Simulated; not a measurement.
# CaS (Oldhamite): a many-body input that goes wrong, and its mend

What is wrong with this input for CaS (Oldhamite)?

Main program and level: unnamed code; G0W0 on PBE, plane waves, PAW; PAW set soft_1.

The database entry behind the starting cell differs from later determinations by our own check (0.1 to 0.3 % short, probably kX units), so it need not match the best structure at ambient conditions.

### Step 1. The starting structure

Symmetry: Fm-3m, No. 225, cubic system. Conventional cell: a = 5.686 Å, b = 5.686 Å, c = 5.686 Å, α = 90.00°, β = 90.00°, γ = 90.00°. Nearest to Ca lie 6 S at 2.84 Å. S has 6 Ca at 2.84 Å nearest. Farther neighbours and most contacts between anions are not listed.

Structure file:

```cif
data_structure
_symmetry_space_group_name_H-M 'Fm-3m'
_symmetry_Int_Tables_number 225
_cell_length_a 5.6860
_cell_length_b 5.6860
_cell_length_c 5.6860
_cell_angle_alpha 90.000
_cell_angle_beta 90.000
_cell_angle_gamma 90.000
_cell_volume 183.83
loop_
_atom_site_label
_atom_site_type_symbol
_atom_site_symmetry_multiplicity
_atom_site_Wyckoff_symbol
_atom_site_fract_x
_atom_site_fract_y
_atom_site_fract_z
_atom_site_occupancy
Ca1 Ca 4 a 0.00000 0.00000 0.00000 1
S1 S 4 b 0.50000 0.00000 0.00000 1
```

The cell and positions come from the Crystallography Open Database and are kept as given unless a step says otherwise.

### Step 2. First try

Contents of input.yaml:

```yaml
crystal:
  lattice:
    - [0.0, 2.843, 2.843]
    - [2.843, 0.0, 2.843]
    - [2.843, 2.843, 0.0]
  atoms:
    - { symbol: Ca, position: [0.0, 0.0, 0.0] }
    - { symbol: S, position: [0.5, 0.5, 0.5] }
kpoints:
  mp_grid: { grid: [2, 2, 2] }
hamiltonian:
  xc: pbe
  pseudopotentials: { kind: paw, paw: { folder: soft_1 } }
scf:
  occupations: { method: fixed }
gw:
  n_empty_bands: 74
  ecut_chi: 80
  qp_bands: [v2, c2]
  qp_kpoints: band_edges
  screening: { model: contour_deformation }
```

On the command line:

```console
$ dft run input.yaml --threads 24 --pin off --max-ram 82944MiB --backend cuda --events-out ev --progress --plain --runs-dir out --devices 1 --max-vram 78GiB
```

Numbers of over 12 decimals in the logs are rounded to 6 here.

Log:

```text
GPUs: using 1 of 1 available (devices: 1).
Engine: dft, aarch64-unknown-linux-gnu
Pseudopotentials: kind: paw
Pseudopotential: Ca, paw, valence charge 10, recommended cutoff 420 eV (normal), soft_1/Ca.paw
Pseudopotential: S, paw, valence charge 6, recommended cutoff 420 eV (normal), soft_1/S.paw
Functional definition: PBE
  parameter kappa = 0.804
  parameter beta = 0.066725
  exchange = pbe_x(kappa = kappa, mu = beta*pi^2/3)
  correlation = pbe_c(beta = beta)
device memory: the entry about to start is reckoned to put 0.8 GiB on a device that reports 182.5 GiB free (of which the cap on the GPU budget leaves the run 78.0 GiB)
GPU FFT provider: cuFFT
GPU libraries: cuBLAS 13.8.1, cuFFT 12.4.0, cuSOLVER 12.3.2
GPU matrix products: emulated (plane waves: as basis.precision tells), large ones in fixed point in workspaces of 1.00 GiB
Crystal: 2 atoms, lattice volume = 45.958 Å³
Basis set: ecut = 420 eV, 893 PW (Γ)
Bands: 12, of which v1, the nominal top of the filled ones, is band 8 counted from 1 (7 counted from 0)
Symmetry: 48 space group operations
Space group: Fm-3m (ITA 225), of the structure as read, at distance tolerance 3.6e-5 Å
k-points: 3 of 8
Non-local potential: Ca, projectors of the file, l = 0: 3, l = 1: 2, l = 2: 2
Non-local potential: S, projectors of the file, l = 0: 2, l = 1: 2, l = 2: 1
PAW form: soft (Blöchl's): semilocal exchange-correlation on the pseudo side does not see the compensation charge
PAW one-centre angular grid: Ca, 110 points (default); XC on 64 Gauss nodes
PAW one-centre angular grid: S, 110 points (default); XC on 64 Gauss nodes
Initial density: superposition of atomic densities (chi_scale 0.1, normalization cell, long waves kept (reshape's long-wave potential 0.00 eV rms))
Initial wavefunctions: pseudopotential atomic-orbital guess
GPU buffer pool allocated for 19683 grid points (all kernels)
GPU transforms: local potential and band sums: pruned to the plane-wave sphere, on 25×27×27
Functional: x = pbe(κ = 0.804, μ = 0.219515), c = pbe(β = 0.066725)
SCF iter   1: F=—  HF=-2722.875115 eV  |F-HF|=—  |Δ(HF+E_count)|=         —  Δρ=3.53e-2  dr2=7.14e-1  ethr=3.10e-3  ⟨swp⟩=4.0  Hψ=200  notcnv=0  defer=2
preconditioner: auto → none  [insulator: Δε(μ)=1.700 eV  Ē_g=8.270 eV  n_scr=14 (ndim 8)  ℏωp=15.5 eV  f_vac=0.000  ε∞_Penn≈4.5]
SCF iter   2: F=—  HF=-2722.651855 eV  |F-HF|=—  |Δ(HF+E_count)|=   2.23e-1  Δρ=1.31e-2  dr2=8.67e-2  ethr=3.10e-3  ⟨swp⟩=3.3  Hψ=99  notcnv=0  defer=1
SCF iter   3: F=—  HF=-2722.668174 eV  |F-HF|=—  |Δ(HF+E_count)|=   1.63e-2  Δρ=5.54e-3  dr2=1.14e-2  ethr=5.42e-4  ⟨swp⟩=2.0  Hψ=55  notcnv=0  defer=3
SCF iter   4: F=—  HF=-2722.671790 eV  |F-HF|=—  |Δ(HF+E_count)|=   3.62e-3  Δρ=1.45e-3  dr2=1.14e-3  ethr=7.11e-5  ⟨swp⟩=3.3  Hψ=59  notcnv=0  defer=5
SCF iter   5: F=—  HF=-2722.672328 eV  |F-HF|=—  |Δ(HF+E_count)|=   5.39e-4  Δρ=1.55e-4  dr2=8.47e-6  ethr=7.15e-6  ⟨swp⟩=2.3  Hψ=56  notcnv=0  defer=5
SCF iter   6: F=—  HF=-2722.672342 eV  |F-HF|=—  |Δ(HF+E_count)|=   1.35e-5  Δρ=5.25e-5  dr2=2.14e-6  ethr=5.29e-8  ⟨swp⟩=2.3  Hψ=58  notcnv=0  defer=4
SCF iter   7: F=-2722.672341 eV  HF=-2722.672341 eV  |F-HF|=4.15e-8  |Δ(HF+E_count)|=   7.98e-7  Δρ=7.64e-6  dr2=4.60e-8  ethr=6.25e-10  ⟨swp⟩=4.0  Hψ=180  notcnv=0
SCF 1 converged in 7 iterations: F = -2722.672341 eV  dr2 = 4.60e-8
[...]
device memory: the entry about to start is reckoned to put 1.1 GiB on a device that reports 182.5 GiB free (of which the cap on the GPU budget leaves the run 78.0 GiB)
NSCF: frozen V_eff on 3 k-points
[...]
device memory: the entry about to start is reckoned to put 1.5 GiB on a device that reports 182.5 GiB free (of which the cap on the GPU budget leaves the run 78.0 GiB)
NSCF: frozen V_eff on 3 k-points
G₀W₀ screening: q 1/3
[... further progress lines ...]
device memory: the entry about to start is reckoned to put 0.3 GiB on a device that reports 181.6 GiB free (of which the cap on the GPU budget leaves the run 78.0 GiB)
NSCF: frozen V_eff on 1 k-points
device memory: the entry about to start is reckoned to put 0.3 GiB on a device that reports 181.6 GiB free (of which the cap on the GPU budget leaves the run 78.0 GiB)
NSCF: frozen V_eff on 1 k-points
SCF converged after 7 iterations
Free energy (F): -2722.672341 eV
Harris-Foulkes:  -2722.672341 eV  (|F-HF|=4.15e-8)
Internal energy: -2722.672341 eV  (E = F + TS)
E sigma→0 (E₀):  -2722.672341 eV
Fermi energy:    6.278027 eV
--- Per-component energies (eV) ---
  E_band       = -131.929302
  E_kinetic    = 363.701113
  E_local      = -831.191093  (includes V_loc(G=0)·N_el)
  E_nonlocal   = 124.036172
  E_hartree    = 268.877856
  E_xc         = -219.175470
  E_vxc        = -244.536603  (∫ρ·V_xc dr)
  E_paw        = -1473.786823  (= ΣΔE_a)
  E_vpaw       = -81.692233  (= ΣTr[D̂ρ^β])
  E_aug_tail   = -0.000005  (compensation charges beyond the density's cutoff)
  E_ewald      = -955.134092
  E_smearing   = -0.000000  (= −TS)
  E_closure    = -0.000000  (closes the sum)
  Σ components = -2722.672341   (vs F -2722.672341, Δ=0.00e0)
--- Band table (eV) ---
  k-point 0: bands = [... 4 lower, -5.0387, 6.2780, 6.2780, 6.2780, 10.1979, 10.1979, 10.1979, 10.3752]
  k-point 1: bands = [... 4 lower, -4.2028, 3.0911, 5.0639, 5.0639, 11.3844, 12.1176, 12.1971, 12.1971]
  k-point 2: bands = [... 4 lower, -4.3892, 3.9280, 5.4413, 5.4413, 8.4285, 11.6070, 12.1500, 12.7698]
--- G₀W₀: contour deformation, 6 samples at zero and on the imaginary axis and 1 off it, 8 q-points, 74 empty bands' worth ---
  eigenvalues of the whole cell's RPA ε∞ on this k-mesh (on a slab, of 1 + 4πα/V) = 9.4724, 9.4724, 9.4724; static W/v taken at q = 0 is 0.105570
  bands read: the sum over 82 bands ends inside a degenerate multiplet in 1 slot, whose members it reads at an even weight; the widest, k=2: bands 82 to 83 (counted from 1) at 1/2 each
  gw.qp_kpoints: band_edges: 3 of 3 stored k-points solved, in 1 pass; an edge of the gap read off the rows below is read off those points alone
    ik  band        ε_KS         Σx   Σc(E_QP)       V_xc       Z   E_QP_lin       E_QP  E_QP is
     0     7      6.2780   -18.7900     2.9959   -15.1630  0.7538     5.6402     5.6469  root
     0     8      6.2780   -18.7900     2.9959   -15.1630  0.7538     5.6402     5.6469  root
     0     9     10.1979    -6.4049    -5.1900   -12.7507  0.7702    11.3810    11.3537  root
     0    10     10.1979    -6.4049    -5.1900   -12.7507  0.7702    11.3810    11.3537  root
     1     7      5.0639   -17.7234     2.9554   -14.1439  0.7497     4.4327     4.4398  root
     1     8      5.0639   -17.7234     2.9554   -14.1439  0.7497     4.4327     4.4398  root
     1     9     11.3844    -4.6983    -4.4455    -9.3118  0.7829    11.5528    11.5524  root
     1    10     12.1176    -8.1329    -5.9637   -15.5810  0.7366    13.6636    13.6020  root
     2     7      5.4413   -18.2671     3.0778   -14.4565  0.7522     4.6990     4.7085  root
     2     8      5.4413   -18.2671     3.0778   -14.4565  0.7522     4.6990     4.7085  root
     2     9      8.4285    -5.2385    -4.5941   -10.4902  0.7825     9.0933     9.0861  root
     2    10     11.6070    -8.7236    -5.5011   -15.9420  0.7618    13.3946    13.3244  root
```

The job ended after 2.7 s (1 × NVIDIA GB200 (shared by 2 runs) with 24 threads of Arm Neoverse V2, shared host; peak memory 1.1 GiB; 2.3 s of CPU time).

The column dr2 measures how far the density is from self-consistency, as an energy; F and HF (Harris–Foulkes) agree once it is small.

**Diagnosis.**

The run ended normally, though the input holds a fault or crude settings.

The fault: G0W0 on a mesh far too coarse. So few points can't sample the density or the screening, and the band edges may lie elsewhere in the zone.

It printed a gap of 3.44 eV, which is an artefact of the settings.

### Step 3. A better input

G0W0 replaces the xc potential by the self-energy, built once from these orbitals. Only a window of levels is corrected, while the sums run over the empty bands that the input names. This step takes PAW set soft_1 files.

input.yaml, as its differences from that of step 2:

```diff
@@ -9,3 +9,3 @@
 kpoints:
-  mp_grid: { grid: [2, 2, 2] }
+  mp_grid: { grid: [6, 6, 6] }
 hamiltonian:
@@ -16,4 +16,4 @@
 gw:
-  n_empty_bands: 74
-  ecut_chi: 80
+  n_empty_bands: 137
+  ecut_chi: 120
   qp_bands: [v2, c2]
```

Log:

```text
GPUs: using 1 of 1 available (devices: 1).
[...]
GPU FFT provider: cuFFT
GPU libraries: cuBLAS 13.8.1, cuFFT 12.4.0, cuSOLVER 12.3.2
[...]
Crystal: 2 atoms, lattice volume = 45.958 Å³
Basis set: ecut = 420 eV, 893 PW (Γ)
Bands: 12, of which v1, the nominal top of the filled ones, is band 8 counted from 1 (7 counted from 0)
Symmetry: 48 space group operations
[...]
k-points: 16 of 216
[...]
GPU buffer pool allocated for 19683 grid points (all kernels)
[...]
SCF iter   1: F=—  HF=-2723.533060 eV  |F-HF|=—  |Δ(HF+E_count)|=         —  Δρ=3.62e-2  dr2=8.05e-1  ethr=3.10e-3  ⟨swp⟩=4.2  Hψ=1094  notcnv=0  defer=10
[...]
SCF iter   7: F=-2723.262121 eV  HF=-2723.262121 eV  |F-HF|=1.56e-8  |Δ(HF+E_count)|=   3.50e-7  Δρ=5.00e-6  dr2=1.74e-8  ethr=6.25e-10  ⟨swp⟩=4.2  Hψ=1221  notcnv=0
SCF 1 converged in 7 iterations: F = -2723.262121 eV  dr2 = 1.74e-8
[...]
0     7      6.0338   -18.0714     1.9731   -15.1804  0.7664     5.1046     5.1160  root
     0     8      6.0338   -18.0714     1.9731   -15.1804  0.7664     5.1046     5.1160  root
     0     9     10.1955    -6.6373    -4.7846   -12.7104  0.7876    11.5115    11.4840  root
     0    10     10.1955    -6.6373    -4.7846   -12.7104  0.7876    11.5115    11.4840  root
     1     7      5.6647   -17.6912     2.0070   -14.7916  0.7639     4.7607     4.7722  root
     1     8      5.6647   -17.6912     2.0070   -14.7916  0.7639     4.7607     4.7722  root
     1     9     10.2108    -6.4166    -4.5577   -12.0129  0.7919    11.2659    11.2494  root
     1    10     10.5855    -6.8477    -4.9544   -13.1628  0.7824    11.9795    11.9462  root
[...]
15     7      4.6238   -17.0991     2.3913   -13.6784  0.7561     3.5750     3.5944  root
    15     8      4.6470   -17.2908     2.3937   -13.8980  0.7533     3.6295     3.6479  root
    15     9      9.7036    -6.6787    -4.3404   -11.9905  0.7917    10.6887    10.6750  root
    15    10     11.9419    -7.9904    -5.0409   -14.4947  0.7800    13.4440    13.4052  root
[key lines of the parts left out:]
SCF converged after 7 iterations
Free energy (F): -2723.262121 eV
Fermi energy:    6.033850 eV
```

Run time: 4 s. Hardware: 1 × NVIDIA GB200 (shared by 2 runs) with 24 threads; peak memory 1.2 GiB.

Numbers from this step:

```yaml
bands_summed: 145
rpa_eps_infinity_on_this_mesh_eigenvalues: 4.705, 4.705, 4.705
plane_waves_in_the_screening_matrix: 137
q_points_in_the_mesh: 216
g0w0_gap_on_the_mesh: 4.077 eV
k_of_the_valence_top: 0, 0, 0
k_of_the_conduction_bottom: 0, -0.5, -0.5
starting_gap_on_the_mesh: 2.350 eV
z_at_the_valence_top: 0.7664
z_at_the_conduction_bottom: 0.8054
least_direct_g0w0_gap_on_the_computed_points: 4.980 eV
```

The gap on the mesh goes from 2.35 eV to 4.08 eV, a correction of +1.73 eV. Between the two edge states, bare exchange in place of the xc potential would open the gap by 7.67 eV, and correlation takes back 5.94 eV.

### Step 4. Outcome

```
first try  : converged after 2.7 s
better run : G0W0 gap on the mesh 4.08 eV (6×6×6 mesh, 137 empty bands, screening to 120 eV, PAW set soft_1 files)
```

In words: The second run differs in: mesh, empty bands and screening cutoff (eV). Bands and cutoff are finite, so the gap is not at the basis limit. The miss can reach some tenths of an eV and take either sign; the mesh is an error of its own.

[Paths, hosts, dates, memory and timing lines, banners, echoed tables and standing remarks are left out of the program output.]

[Logs are printed without paths, hosts, clocks, repeated set-up lines and the standing remarks that a program may print on its own settings, such as how far it seeks lower states.]

[Runs of the session that timed out or met a known fault of the program may be left out.]

[Cells called generated may have been cut or substituted from an entry of the Crystallography Open Database or the Materials Project.]

[Hosts, paths, dates, database ids (printed as entryN), source tags and the programs' standing remarks are cut or masked in the printed files.]
